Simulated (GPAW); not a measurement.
Consider Ag2O (Pn-3m).

```xyz
6
Lattice="4.7180 0.0000 0.0000 0.0000 4.7180 0.0000 0.0000 0.0000 4.7180" Properties=species:S:1:pos:R:3 pbc="T T T"
Ag    3.5385    1.1795    3.5385
Ag    3.5385    3.5385    1.1795
Ag    1.1795    3.5385    3.5385
Ag    1.1795    1.1795    1.1795
O     2.3590    2.3590    2.3590
O     0.0000    0.0000    0.0000
```

Absorber: atom 5, with 4 Ag at 2.04 Å (tetrahedral, site symmetry -43m). Method: GPAW, RPBE, excited-electron core hole (neutral cell), 12-atom cell with 6.7 Å between holes, 7×7×7 k points, dipole transitions, Gaussian full width 0.9 eV up to 4 eV, rising linearly to 3.5 eV at 25 eV.

The database entry behind the starting cell is an old determination (1922), so it need not match the best structure at ambient conditions.

Q: Where do the maxima of the O K edge fall?

Main maxima up to 24 eV above the zero (height): 1.5 eV (2.70), 3.7 eV (1.08), 6.0 eV (0.95), 10.5 eV (1.40), 19.4 eV (0.90) and 23.8 eV (1.09). A K edge sees empty p states on the absorber. The total-energy difference is 539.02 eV. One term is added: -8.91 eV, since the hole is spin-paired here and a spin-polarised one costs that much less in the free atom (computed apart). The photon energy is then 530.12 eV. The functional leaves an error of a few eV in such absolute values.

The O K spectrum (energy from the lowest empty level; intensity scaled to a mean of 1 over the first 20 eV):

```
E (eV)  intensity
  -2.0       0.00
  -1.0       0.00
   0.0       0.57
   1.0       2.21
   2.0       2.22
   3.0       0.78
   4.0       1.00
   5.0       0.71
   6.0       0.95
   7.0       0.82
   8.0       0.88
   9.0       1.16
  10.0       1.37
  11.0       1.34
  12.0       0.96
  13.0       0.68
  14.0       0.57
  15.0       0.58
  16.0       0.61
  17.0       0.63
  18.0       0.75
  19.0       0.89
  20.0       0.88
  21.0       0.83
  22.0       0.91
  23.0       1.04
  24.0       1.09
  25.0       1.02
  26.0       0.91
  27.0       0.84
  28.0       0.78
  29.0       0.71
  30.0       0.64
  31.0       0.61
  32.0       0.65
```

The unit cell's mesh shows no gap over 0.35 eV. That is right for a metallic compound; for a small-gap or correlated insulator it would be the fault of the functional or of the assumed magnetic order, and the hole would be screened too well. The structure is a published determination, not relaxed.

Measured cost of the runs behind these results (GPAW, RPBE, Ag2O, k-mesh 5×5×5, cutoff 500 eV), all on 4 MPI ranks of Intel Xeon Platinum 8559C (Emerald Rapids), shared host:

| run | atoms | spectrum's k-mesh | empty bands | core hole | wall time |
| --- | --- | --- | --- | --- | --- |
| SCF | 6 | – | – | – | 11 s |
| core-level spectrum | 12 | 7×7×7 | 128 | XCH | 3.4 min |

[Banner, clock and machine lines of the logs are left out without a mark of their own.]

[Logs are printed without paths, hosts, clocks, repeated set-up lines and the standing remarks that a program may print on its own settings, such as how far it seeks lower states.]

[Hosts, paths, dates, database ids (printed as entryN), source tags and the programs' standing remarks are cut or masked in the printed files.]

[Lists of maxima count a maximum above −3 eV only where it reaches 4 % of the highest in the window and stands out from its surroundings by 2 % of it (1.5 % where it reaches 55 %); shoulders and weaker maxima are passed over, and of the rest the first, up to two pre-edge ones and the few strongest are named.]
